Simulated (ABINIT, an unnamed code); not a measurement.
# A GW chain in ABINIT: MgO (P6_3/mmc), part 2 of 3

Wanted: ground state, empty states, screening and self-energy for MgO (P6_3/mmc).

ABINIT 10.8.3; LDA and many-body steps on it, plane waves. Known limits of the many-body steps: not at the basis limit; coarse k mesh.

So far. Step 2 (Ground state): The gap is direct, at Γ.

### 3. Bands along the symmetry lines

Level of this step: DFT, LDA, plane waves, norm-conserving pseudopotentials (ABINIT).

The cheap functional maps the bands first; the places of the edges decide which points the dearer methods must see.

File run.abi:

```
acell 3*1.0 Angstrom
rprim 
  3.486377862706 0.000000000024 0.000000000000
  -1.743188931373 3.019291796283 0.000000000000
  0.000000000000 0.000000000000 4.178041220000
ntypat 2
znucl 12 8
natom 4
typat 1 1 2 2
xred 
  0.666666666667 0.333333333333 0.750000000000
  0.333333333333 0.666666666667 0.250000000000
  0.666666666667 0.333333333333 0.250000000000
  0.333333333333 0.666666666667 0.750000000000
pp_dirpath "pseudos"
pseudos "Mg.upf, O.upf"
ecut 38
iscf -2
irdden 1
kptopt 0
nkpt 75
kpt 
  0.00000000 0.00000000 0.00000000
  0.06250000 0.00000000 0.00000000
  0.12500000 0.00000000 0.00000000
  0.18750000 0.00000000 0.00000000
  0.25000000 0.00000000 0.00000000
  0.31250000 0.00000000 0.00000000
  0.37500000 0.00000000 0.00000000
  0.43750000 0.00000000 0.00000000
  0.50000000 0.00000000 0.00000000
  0.47916667 0.04166667 0.00000000
  0.45833333 0.08333333 0.00000000
  0.43750000 0.12500000 0.00000000
  0.41666666 0.16666666 0.00000000
  0.39583333 0.20833333 0.00000000
  0.37500000 0.25000000 0.00000000
  0.35416666 0.29166666 0.00000000
  0.33333333 0.33333333 0.00000000
  0.29166666 0.29166666 0.00000000
  0.25000000 0.25000000 0.00000000
  0.20833333 0.20833333 0.00000000
  0.16666666 0.16666666 0.00000000
  0.12500000 0.12500000 0.00000000
  0.08333333 0.08333333 0.00000000
  0.04166667 0.04166667 0.00000000
  0.00000000 0.00000000 0.00000000
  0.00000000 0.00000000 0.06250000
  0.00000000 0.00000000 0.12500000
  0.00000000 0.00000000 0.18750000
  0.00000000 0.00000000 0.25000000
  0.00000000 0.00000000 0.31250000
  0.00000000 0.00000000 0.37500000
  0.00000000 0.00000000 0.43750000
  0.00000000 0.00000000 0.50000000
  0.06250000 0.00000000 0.50000000
  0.12500000 0.00000000 0.50000000
  0.18750000 0.00000000 0.50000000
  0.25000000 0.00000000 0.50000000
  0.31250000 0.00000000 0.50000000
  0.37500000 0.00000000 0.50000000
  0.43750000 0.00000000 0.50000000
  0.50000000 0.00000000 0.50000000
  0.47916667 0.04166667 0.50000000
  0.45833333 0.08333333 0.50000000
  0.43750000 0.12500000 0.50000000
  0.41666666 0.16666666 0.50000000
  0.39583333 0.20833333 0.50000000
  0.37500000 0.25000000 0.50000000
  0.35416666 0.29166666 0.50000000
  0.33333333 0.33333333 0.50000000
  0.29166666 0.29166666 0.50000000
  0.25000000 0.25000000 0.50000000
  0.20833333 0.20833333 0.50000000
  0.16666666 0.16666666 0.50000000
  0.12500000 0.12500000 0.50000000
  0.08333333 0.08333333 0.50000000
  0.04166667 0.04166667 0.50000000
  0.00000000 0.00000000 0.50000000
  0.50000000 0.00000000 0.50000000
  0.50000000 0.00000000 0.43750000
  0.50000000 0.00000000 0.37500000
  0.50000000 0.00000000 0.31250000
  0.50000000 0.00000000 0.25000000
  0.50000000 0.00000000 0.18750000
  0.50000000 0.00000000 0.12500000
  0.50000000 0.00000000 0.06250000
  0.50000000 -0.00000000 0.00000000
  0.33333333 0.33333333 0.50000000
  0.33333333 0.33333333 0.43750000
  0.33333333 0.33333333 0.37500000
  0.33333333 0.33333333 0.31250000
  0.33333333 0.33333333 0.25000000
  0.33333333 0.33333333 0.18750000
  0.33333333 0.33333333 0.12500000
  0.33333333 0.33333333 0.06250000
  0.33333333 0.33333333 0.00000000
istwfk *1
nband 23
nbdbuf 2
tolwfr 1e-08
nstep 40
prtwf 0
prtvol 0
indata_prefix "in"
outdata_prefix "out"
tmpdata_prefix "tmp"
```

Launch:

```bash
$ OMP_NUM_THREADS=1 mpirun -n 4 abinit run.abi > log
```

Numbers of over 12 decimals in the logs are rounded to 6 here.

The log of the run:

```text
.Version 10.8.3 of ABINIT. v10.8.2 released Aug 2026.

 Symmetries : space group P6_3/m m c (#194); Bravais hP (primitive hexag.)
[... echo of the input left out ...]
== DATASET  1 ==================================================================
-   mpi_nproc: 4, omp_nthreads: 1 (-1 if OMP is not activated)

--- !DatasetInfo
iteration_state: {dtset: 1, }
dimensions: {natom: 4, nkpt: 75, mband: 23, nsppol: 1, nspinor: 1, nspden: 1, mpw: 3346, }
cutoff_energies: {ecut:  38.0, pawecutdg:  -1.0, }
electrons: {nelect:   3.20000000E+01, charge:   0.00000000E+00, occopt:   1.00000000E+00, tsmear:   1.00000000E-02, }

 Real(R)+Recip(G) space primitive vectors, cartesian coordinates (Bohr,Bohr^-1):
 R(1)=  6.5882993  0.0000000  0.0000000  G(1)=  0.1517842  0.0876327  0.0000000
 R(2)= -3.2941497  5.7056346  0.0000000  G(2)=  0.0000000  0.1752653  0.0000000
 R(3)=  0.0000000  0.0000000  7.8953536  G(3)=  0.0000000  0.0000000  0.1266568
 Unit cell volume ucvol=  2.9678973E+02 bohr^3
 Angles (23,13,12)=  9.00000000E+01  9.00000000E+01  1.20000000E+02 degrees

 getcut: wavevector=  0.0000  0.0000  0.0000  ngfft=  40  40  45
         ecut(hartree)=     38.000   => boxcut(ratio)=   2.00828

--- Pseudopotential description ------------------------------------------------
- Mg Generated using ONCVPSP code by D. R. Hamann
- 12.00000  10.00000  180309                  znucl, zion, pspdat
12 -1012 1 -1 1510                            pspcod,pspxc,lmax,lloc,mmax
     nproj     2     2     0
  pspatm : epsatm=    9.23542517
         --- l  ekb(1:nproj) -->
             0    2.239033   -0.828749
             1   -6.545315   -2.523783
 pspatm: atomic psp has been read  and splines computed

- O Generated using ONCVPSP code by D. R. Hamann
-  8.00000   6.00000  201201                  znucl, zion, pspdat
12 -1012 2 -1 926                             pspcod,pspxc,lmax,lloc,mmax
     nproj     2     2     1
  pspatm : epsatm=    6.27558587
         --- l  ekb(1:nproj) -->
             0    6.026028    0.816167
[...]
2   -1.033686
 pspatm: atomic psp has been read  and splines computed

--------------------------------------------------------------------------------

================================================================================
 prteigrs : about to open file out_EIG
 Non-SCF case, kpt    1 (  0.00000  0.00000  0.00000), residuals and eigenvalues=
  2.67E-09  2.63E-09  2.01E-09  2.57E-09  8.29E-09  3.53E-09  6.70E-09  5.59E-09
  8.53E-09  6.82E-09  2.43E-09  1.40E-09  2.44E-09  3.65E-09  5.98E-09  4.47E-09
  4.26E-09  5.24E-09  9.12E-09  3.67E-09  5.46E-09  1.48E-05  4.55E-05
 -2.5197E+00 -2.5192E+00 -1.3246E+00 -1.3239E+00 -1.3239E+00 -1.3228E+00
 -1.3228E+00 -1.3217E+00 -5.0254E-01 -4.4847E-01 -2.7259E-02  4.3499E-02
  4.3499E-02  7.8007E-02  7.8007E-02  1.0731E-01  2.3102E-01  4.4784E-01
[...]
4.9902E-01  4.9902E-01  6.0155E-01  6.1778E-01  6.1778E-01
 Non-SCF case, kpt   75 (  0.33333  0.33333  0.00000), residuals and eigenvalues=
[...]
-1.3231E+00 -1.3229E+00 -4.6504E-01 -4.6504E-01 -2.7341E-02  2.6307E-02
  2.6307E-02  4.0203E-02  4.0203E-02  7.4633E-02  3.7030E-01  4.3417E-01
  4.9881E-01  4.9881E-01  5.9862E-01  6.2130E-01  6.2133E-01

--- !ResultsGS
iteration_state: {dtset: 1, }
comment   : Summary of ground state results
lattice_vectors:
- [  6.5882993,   0.0000000,   0.0000000, ]
- [ -3.2941497,   5.7056346,   0.0000000, ]
- [  0.0000000,   0.0000000,   7.8953536, ]
lattice_lengths: [   6.58830,    6.58830,    7.89535, ]
lattice_angles: [ 90.000,  90.000, 120.000, ] # degrees, (23, 13, 12)
lattice_volume:   2.9678973E+02
convergence: {deltae:  0.000E+00, res2:  0.000E+00, residm:  9.948E-09, diffor:  0.000E+00, }
etotal    :  -1.51822494E+02
entropy   :   0.00000000E+00
fermie    :   1.07305311E-01
cartesian_stress_tensor: null
pressure_GPa: null
xred      :
- [  6.6667E-01,   3.3333E-01,   7.5000E-01, Mg]
- [  3.3333E-01,   6.6667E-01,   2.5000E-01, Mg]
- [  6.6667E-01,   3.3333E-01,   2.5000E-01,  O]
- [  3.3333E-01,   6.6667E-01,   7.5000E-01,  O]
cartesian_forces: null
force_length_stats: {min: null, max: null, mean: null, }

 Integrated electronic density in atomic spheres:
 ------------------------------------------------
 Atom  Sphere_radius  Integrated_density
[...]
================================================================================

 ----iterations are completed or convergence reached----

 Mean square residual over all n,k,spin=   42.923E-10; max=  99.479E-10
 reduced coordinates (array xred) for    4 atoms
[...]
0.666666666667      0.333333333333      0.250000000000
       0.333333333333      0.666666666667      0.750000000000

 cartesian coordinates (angstrom) at end:
    1      1.743189     1.006431     3.133531
    2     -1.333e-11     2.012861     1.044510
    3      1.743189     1.006431     1.044510
    4     -1.333e-11     2.012861     3.133531
 length scales=  1.889726125908  1.889726125908  1.889726125908 bohr
              =  1.000000000000  1.000000000000  1.000000000000 angstroms
 prteigrs : about to open file out_EIG
 Eigenvalues (hartree) for nkpt=  75  k points:
 kpt#   1, nband= 23, wtk=  1.00000, kpt=  0.0000  0.0000  0.0000 (reduced coord)
[...]
kpt#   2, nband= 23, wtk=  1.00000, kpt=  0.0625  0.0000  0.0000 (reduced coord)
[...]
kpt#   3, nband= 23, wtk=  1.00000, kpt=  0.1250  0.0000  0.0000 (reduced coord)
[...]
kpt#  74, nband= 23, wtk=  1.00000, kpt=  0.3333  0.3333  0.0625 (reduced coord)
[...]
0.37086    0.43366    0.49902    0.49902    0.60155    0.61778    0.61778
 kpt#  75, nband= 23, wtk=  1.00000, kpt=  0.3333  0.3333  0.0000 (reduced coord)
  -2.51941   -2.51941   -1.32446   -1.32387   -1.32387   -1.32307   -1.32307   -1.32286
  -0.46504   -0.46504   -0.02734    0.02631    0.02631    0.04020    0.04020    0.07463
   0.37030    0.43417    0.49881    0.49881    0.59862    0.62130    0.62133

== END DATASET(S) ==============================================================
================================================================================

 -outvars: echo values of variables after computation  --------
            nband          23
             nkpt          75
          spgroup         194
 [... the other variables as echoed above ...]

 Calculation completed.
```

This step gave:

```
gap                        : 3.366 eV
k of the valence top       : 0, 0, 0
k of the conduction bottom : 0, 0, 0
least direct gap           : 3.366 eV
```

The gap is 3.366 eV, as in the run before at this level.

The electronic bands at the labelled points (eV, zero at the top of the highest filled band):

```
    point  band 13  band 14  band 15  band 16  band 17  band 18  band 19  band 20
        Γ    -1.74    -0.80    -0.80     0.00     3.37     9.27    12.07    12.31
  halfway    -2.09    -1.62    -0.61    -0.48     5.31     9.96    10.91    10.93
        M    -2.35    -1.98    -1.31    -0.52     6.85     8.95     9.73    11.87
  halfway    -2.24    -2.00    -1.43    -0.72     7.01     9.27     9.49    11.63
        K    -2.20    -1.83    -1.83    -0.89     7.16     8.89    10.65    10.65
  halfway    -2.38    -1.54    -0.69    -0.63     5.74     9.96    10.49    11.04
        Γ    -1.74    -0.80    -0.80     0.00     3.37     9.27    12.07    12.31
  halfway    -1.61    -0.99    -0.94    -0.94     4.44     8.29    12.19    12.19
        A    -1.29    -1.29    -1.29    -1.29     6.36     6.36    12.67    12.67
  halfway    -1.42    -1.42    -0.93    -0.93     6.84     6.84    12.00    12.00
        L    -1.54    -1.54    -0.82    -0.82     7.18     7.18    11.78    11.78
  halfway    -2.08    -2.08    -0.52    -0.52     7.56     7.56    11.31    11.31
        H    -2.50    -2.50    -0.37    -0.37     8.01     8.01    10.72    10.72
  halfway    -1.65    -1.65    -0.76    -0.76     7.01     7.01    11.85    11.85
        A    -1.29    -1.29    -1.29    -1.29     6.36     6.36    12.67    12.67
jump to L    -1.54    -1.54    -0.82    -0.82     7.18     7.18    11.78    11.78
  halfway    -2.13    -1.73    -0.85    -0.62     6.97     7.79    10.68    12.42
        M    -2.35    -1.98    -1.31    -0.52     6.85     8.95     9.73    11.87
jump to H    -2.50    -2.50    -0.37    -0.37     8.01     8.01    10.72    10.72
  halfway    -3.17    -1.43    -0.85    -0.85     7.39     8.65    10.71    10.71
        K    -2.20    -1.83    -1.83    -0.89     7.16     8.89    10.65    10.65
```

The electronic bands as a text plot (rows in eV, shown from -8.0 to 9.4 only):

```
    9.0 |     +++++++++      ++                            +  +++
    8.3 |                      +             +           ++ ++
    7.6 |                       +         +++ ++++     ++   ++++
    6.8 |      ++++++++          +  ++++++        +++  +++++    +
    6.1 |    ++        +         +++                 ++
    5.4 |   +           +
    4.7 |  +             +     ++
    3.9 | +               +++ +
    3.2 |+                   +
    2.5 |
    1.8 |
    1.0 |
    0.3 |*
   -0.4 | *********    ********           *********    *******
   -1.1 |***  ********** *****************         ****** **  ***
   -1.8 |*************************     *****    ***    ***** *  *
   -2.6 |  ** ****** *****       ****       ****    ***  ****  **
   -3.3 |*********** ************    **      *   ***   **  ******
   -4.0 |           *                  ****** ***      ****
   -4.7 |
   -5.5 |
   -6.2 |
   -6.9 |
   -7.6 |
         Γ      M   K        Γ    A      L   H       A|L  M|H   K
```

### 4. Empty states on the mesh, 3×3×4 mesh, 41 bands

The sums over transitions need many empty states on a uniform mesh; this step solves for them.

File run.abi:

```
acell 3*1.0 Angstrom
rprim 
  3.486377862706 0.000000000024 0.000000000000
  -1.743188931373 3.019291796283 0.000000000000
  0.000000000000 0.000000000000 4.178041220000
ntypat 2
znucl 12 8
natom 4
typat 1 1 2 2
xred 
  0.666666666667 0.333333333333 0.750000000000
  0.333333333333 0.666666666667 0.250000000000
  0.666666666667 0.333333333333 0.250000000000
  0.333333333333 0.666666666667 0.750000000000
pp_dirpath "pseudos"
pseudos "Mg.upf, O.upf"
ecut 38
ngkpt 3 3 4
nshiftk 1
shiftk 0 0 0
kptopt 1
chksymbreak 0
iscf -2
irdden 1
istwfk *1
nband 41
nbdbuf 4
tolwfr 1e-09
nstep 60
prtvol 0
indata_prefix "in"
outdata_prefix "out"
tmpdata_prefix "tmp"
```

The log of the run:

```text
.Version 10.8.3 of ABINIT. v10.8.2 released Aug 2026.

 Symmetries : space group P6_3/m m c (#194); Bravais hP (primitive hexag.)
[... echo of the input left out ...]
== DATASET  1 ==================================================================
-   mpi_nproc: 4, omp_nthreads: 1 (-1 if OMP is not activated)

--- !DatasetInfo
iteration_state: {dtset: 1, }
dimensions: {natom: 4, nkpt: 9, mband: 41, nsppol: 1, nspinor: 1, nspden: 1, mpw: 3333, }
cutoff_energies: {ecut:  38.0, pawecutdg:  -1.0, }
electrons: {nelect:   3.20000000E+01, charge:   0.00000000E+00, occopt:   1.00000000E+00, tsmear:   1.00000000E-02, }

 Real(R)+Recip(G) space primitive vectors, cartesian coordinates (Bohr,Bohr^-1):
 R(1)=  6.5882993  0.0000000  0.0000000  G(1)=  0.1517842  0.0876327  0.0000000
 R(2)= -3.2941497  5.7056346  0.0000000  G(2)=  0.0000000  0.1752653  0.0000000
 R(3)=  0.0000000  0.0000000  7.8953536  G(3)=  0.0000000  0.0000000  0.1266568
 Unit cell volume ucvol=  2.9678973E+02 bohr^3
 Angles (23,13,12)=  9.00000000E+01  9.00000000E+01  1.20000000E+02 degrees

 getcut: wavevector=  0.0000  0.0000  0.0000  ngfft=  40  40  45
         ecut(hartree)=     38.000   => boxcut(ratio)=   2.00828

--- Pseudopotential description ------------------------------------------------
- Mg Generated using ONCVPSP code by D. R. Hamann
- 12.00000  10.00000  180309                  znucl, zion, pspdat
12 -1012 1 -1 1510                            pspcod,pspxc,lmax,lloc,mmax
     nproj     2     2     0
  pspatm : epsatm=    9.23542517
         --- l  ekb(1:nproj) -->
             0    2.239033   -0.828749
             1   -6.545315   -2.523783
 pspatm: atomic psp has been read  and splines computed

- O Generated using ONCVPSP code by D. R. Hamann
-  8.00000   6.00000  201201                  znucl, zion, pspdat
12 -1012 2 -1 926                             pspcod,pspxc,lmax,lloc,mmax
     nproj     2     2     1
  pspatm : epsatm=    6.27558587
         --- l  ekb(1:nproj) -->
             0    6.026028    0.816167
[...]
2   -1.033686
 pspatm: atomic psp has been read  and splines computed

--------------------------------------------------------------------------------

================================================================================
 prteigrs : about to open file out_EIG
 Non-SCF case, kpt    1 (  0.00000  0.00000  0.00000), residuals and eigenvalues=
  8.33E-10  8.08E-10  8.32E-10  5.88E-10  9.38E-10  8.88E-10  8.70E-10  4.58E-11
  1.01E-10  1.72E-10  9.80E-10  6.35E-11  8.99E-11  1.13E-10  3.59E-10  9.01E-10
  4.59E-10  3.94E-10  8.80E-11  3.64E-10  9.13E-10  1.55E-10  1.76E-10  1.09E-10
[...]
8.76E-10
 -2.5197E+00 -2.5192E+00 -1.3246E+00 -1.3239E+00 -1.3239E+00 -1.3228E+00
 -1.3228E+00 -1.3217E+00 -5.0254E-01 -4.4847E-01 -2.7259E-02  4.3499E-02
  4.3499E-02  7.8007E-02  7.8007E-02  1.0731E-01  2.3102E-01  4.4784E-01
  5.5092E-01  5.5979E-01  5.5979E-01  6.7308E-01  6.7308E-01  6.7756E-01
  6.7756E-01  7.0728E-01  8.0178E-01  8.0178E-01  8.9175E-01  9.8980E-01
  9.8980E-01  9.9957E-01  1.0266E+00  1.1089E+00  1.1202E+00  1.1202E+00
  1.3288E+00  1.4621E+00  1.4621E+00  1.4768E+00  1.4801E+00
 prteigrs : prtvol=0 or 1, do not print more k-points.

--- !ResultsGS
iteration_state: {dtset: 1, }
comment   : Summary of ground state results
lattice_vectors:
- [  6.5882993,   0.0000000,   0.0000000, ]
- [ -3.2941497,   5.7056346,   0.0000000, ]
- [  0.0000000,   0.0000000,   7.8953536, ]
lattice_lengths: [   6.58830,    6.58830,    7.89535, ]
lattice_angles: [ 90.000,  90.000, 120.000, ] # degrees, (23, 13, 12)
lattice_volume:   2.9678973E+02
convergence: {deltae:  0.000E+00, res2:  0.000E+00, residm:  9.840E-10, diffor:  0.000E+00, }
etotal    :  -1.51822494E+02
entropy   :   0.00000000E+00
fermie    :   1.07305311E-01
cartesian_stress_tensor: null
pressure_GPa: null
xred      :
- [  6.6667E-01,   3.3333E-01,   7.5000E-01, Mg]
- [  3.3333E-01,   6.6667E-01,   2.5000E-01, Mg]
- [  6.6667E-01,   3.3333E-01,   2.5000E-01,  O]
- [  3.3333E-01,   6.6667E-01,   7.5000E-01,  O]
cartesian_forces: null
force_length_stats: {min: null, max: null, mean: null, }

 Integrated electronic density in atomic spheres:
 ------------------------------------------------
 Atom  Sphere_radius  Integrated_density
[...]
================================================================================

 ----iterations are completed or convergence reached----

 Mean square residual over all n,k,spin=   39.806E-11; max=  98.402E-11
 reduced coordinates (array xred) for    4 atoms
[...]
0.666666666667      0.333333333333      0.250000000000
       0.333333333333      0.666666666667      0.750000000000

 cartesian coordinates (angstrom) at end:
    1      1.743189     1.006431     3.133531
    2     -1.333e-11     2.012861     1.044510
    3      1.743189     1.006431     1.044510
    4     -1.333e-11     2.012861     3.133531
 length scales=  1.889726125908  1.889726125908  1.889726125908 bohr
              =  1.000000000000  1.000000000000  1.000000000000 angstroms
 prteigrs : about to open file out_EIG
 Eigenvalues (hartree) for nkpt=   9  k points:
 kpt#   1, nband= 41, wtk=  0.02778, kpt=  0.0000  0.0000  0.0000 (reduced coord)
[...]
0.67756    0.70728    0.80178    0.80178    0.89175    0.98980    0.98980    0.99957
   1.02659    1.10891    1.12018    1.12018    1.32881    1.46208    1.46212    1.47685
   1.48008
 prteigrs : prtvol=0 or 1, do not print more k-points.

== END DATASET(S) ==============================================================
================================================================================

 -outvars: echo values of variables after computation  --------
            nband          41
             nkpt           9
          spgroup         194
 [... the other variables as echoed above ...]

 Calculation completed.
```

Numbers from this step:

```yaml
gap: 3.366 eV
k_of_the_valence_top: 0, 0, 0
k_of_the_conduction_bottom: 0, 0, 0
least_direct_gap: 3.366 eV
k_points_computed: 9
lowest_point_of_the_top_converged_band_above_the_valence_top: 30.06 eV
```

On this mesh the gap is 3.366 eV.

(Part 2 of 3 ends here.)

[Paths, hosts, dates, memory and timing lines, banners, echoed tables and standing remarks are left out of the program output.]

[Logs are printed without paths, hosts, clocks, repeated set-up lines and the standing remarks that a program may print on its own settings, such as how far it seeks lower states.]

[Runs of the session that timed out or met a known fault of the program may be left out.]

[Hosts, paths, dates, database ids (printed as entryN), source tags and the programs' standing remarks are cut or masked in the printed files.]

[G0W0 gaps are taken among the corrected bands and points alone; a level outside them can change the order at an edge.]

[Where the unnamed code stands beside ABINIT at settings called matched, ABINIT's density can come from a denser mesh and the files from another edition; pairs whose starting gaps differed by over 0.03 eV were left out, so agreement reads better than it is.]
